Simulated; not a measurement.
**GaP (P6_3mc): the HSE06 gap against the k mesh of the hybrid**

How far can the k mesh of the hybrid be lowered for the gap of GaP (P6_3mc)?

Method: DFT, HSE06, plane waves, PAW; PAW set soft_1.

This is a report of a sequence of runs, with most program output left out.

## Step 1: The structure

It takes space group P6_3mc (No. 186, hexagonal). Conventional cell: a = 3.842 Å, b = 3.842 Å, c = 6.333 Å, α = 90.00°, β = 90.00°, γ = 120.00°. Ga has 4 P at 2.36 to 2.37 Å nearest. P has 4 Ga at 2.36 to 2.37 Å nearest. Farther neighbours are not listed.

The cell and positions are those that the Materials Project relaxed with its own functionals (PBE, PBE+U or r2SCAN), kept fixed. This is not the form that GaP usually takes at ambient conditions.

## Step 2: k mesh of the hybrid: 3×3×2

The input, input.yaml:

```yaml
crystal:
  lattice:
    - [3.8417188846, 0.0, 0.0]
    - [-1.9208594423, 3.3270261483, 0.0]
    - [0.0, 0.0, 6.33293273]
  atoms:
    - { symbol: Ga, position: [0.66666667, 0.33333333, 0.50005449] }
    - { symbol: Ga, position: [0.33333333, 0.66666667, 5.449e-05] }
    - { symbol: P, position: [0.66666667, 0.33333333, 0.87394551] }
    - { symbol: P, position: [0.33333333, 0.66666667, 0.37394551] }
kpoints:
  mp_grid: { grid: [3, 3, 2] }
  band_path:
    path:
      - [0.0, 0.0, 0.0]
      - [0.5, 0.0, 0.0]
      - [0.33333333, 0.33333333, 0.0]
      - [0.0, 0.0, 0.5]
      - [0.5, 0.0, 0.5]
      - [0.33333333, 0.33333333, 0.5]
    npoints: 1
hamiltonian:
  xc: hse06
  pseudopotentials: { kind: paw, paw: { folder: soft_1 } }
scf:
  occupations: { method: fixed }
  n_extra_bands: 5
output:
  eigenvalues: true
```

Launch:

```sh
$ dft run input.yaml --threads 3 --pin off --max-ram 92160MiB --backend cuda --events-out ev --progress --plain --runs-dir out --devices 1 --max-vram 13GiB
```

Run time: 22 s. Hardware: 1 × NVIDIA H100 80GB HBM3 (shared by 6 runs) with 3 threads of AMD EPYC 7R13 (Zen 3), shared host; peak memory 1.1 GiB.

This step gave:

- gap: 2.252 eV
- valence top at: Γ
- conduction bottom at: Γ
- least direct gap: 2.252 eV
- exact-exchange fraction: 0.25

The gap is direct, at Γ.

## Step 3: k mesh of the hybrid: 6×6×2

Edit input.yaml of step 2 so:

```diff
@@ -11,3 +11,3 @@
 kpoints:
-  mp_grid: { grid: [3, 3, 2] }
+  mp_grid: { grid: [6, 6, 2] }
   band_path:
```

Run time: 14 s. Hardware: 1 × NVIDIA H100 80GB HBM3 (shared by 6 runs) with 3 threads; peak memory 1.2 GiB.

This step gave:

```yaml
gap: 2.173 eV
valence_top_at: Γ
conduction_bottom_at: Γ
least_direct_gap: 2.173 eV
```

The gap is 2.173 eV, −0.079 eV from the run before at this level.

## Step 4: k mesh of the hybrid: 6×6×4

Edit input.yaml of step 3 so:

```diff
@@ -11,3 +11,3 @@
 kpoints:
-  mp_grid: { grid: [6, 6, 2] }
+  mp_grid: { grid: [6, 6, 4] }
   band_path:
@@ -29 +29,5 @@
   eigenvalues: true
+  write_density: true
+  write_potential: true
+  elf: true
+  volumetric_format: npy
```

Run time: 40 s. Hardware: 1 × NVIDIA H100 80GB HBM3 (shared by 6 runs) with 3 threads; peak memory 1.3 GiB.

This step gave:

| Quantity | Value |
| --- | --- |
| gap | 2.173 eV |
| valence top at | Γ |
| conduction bottom at | Γ |
| least direct gap | 2.173 eV |

The gap is 2.173 eV, as in the run before at this level.

## Step 5: The series

Differences are against the last row; a negative gap means that bands overlap, and a run with a band path holds that path's time. Times are wall times on 1 × NVIDIA H100 80GB HBM3 (shared by 6 runs) with 3 threads of AMD EPYC 7R13 (Zen 3), shared host, good to a factor of about two.

| k mesh of the hybrid | gap (eV) | direct gap (eV) | gap error (eV) | energy error (meV/atom) | irreducible k | time |
| --- | --- | --- | --- | --- | --- | --- |
| 3×3×2 | 2.252 | 2.252 | +0.078 | +113.5 | 6 | 22 s |
| 6×6×2 | 2.173 | 2.173 | −0.0003 | −3.3 | 14 | 14 s |
| 6×6×4 | 2.173 | 2.173 | +0.000 | +0.0 | 21 | 40 s |

## Step 6: Outcome

| Property | Result |
| --- | --- |
| 3×3×2 | 2.252 eV |
| 6×6×2 | 2.173 eV |
| 6×6×4 | 2.173 eV |

What this shows: The gap holds to 0.02 eV from 6×6×2 on. At 3×3×2 the gap is off by +0.078 eV and the energy by +113 meV/atom. The gap is read over the mesh and added points near the edges, so meshes differ mainly through the density and, for a hybrid, the exchange operator.

[Paths, hosts, dates, memory and timing lines, banners, echoed tables and standing remarks are left out of the program output.]

[Logs are printed without paths, hosts, clocks, repeated set-up lines and the standing remarks that a program may print on its own settings, such as how far it seeks lower states.]

[Runs of the session that timed out or met a known fault of the program may be left out.]

[Cells called generated may have been cut or substituted from an entry of the Crystallography Open Database or the Materials Project.]

[Hosts, paths, dates, database ids (printed as entryN), source tags and the programs' standing remarks are cut or masked in the printed files.]
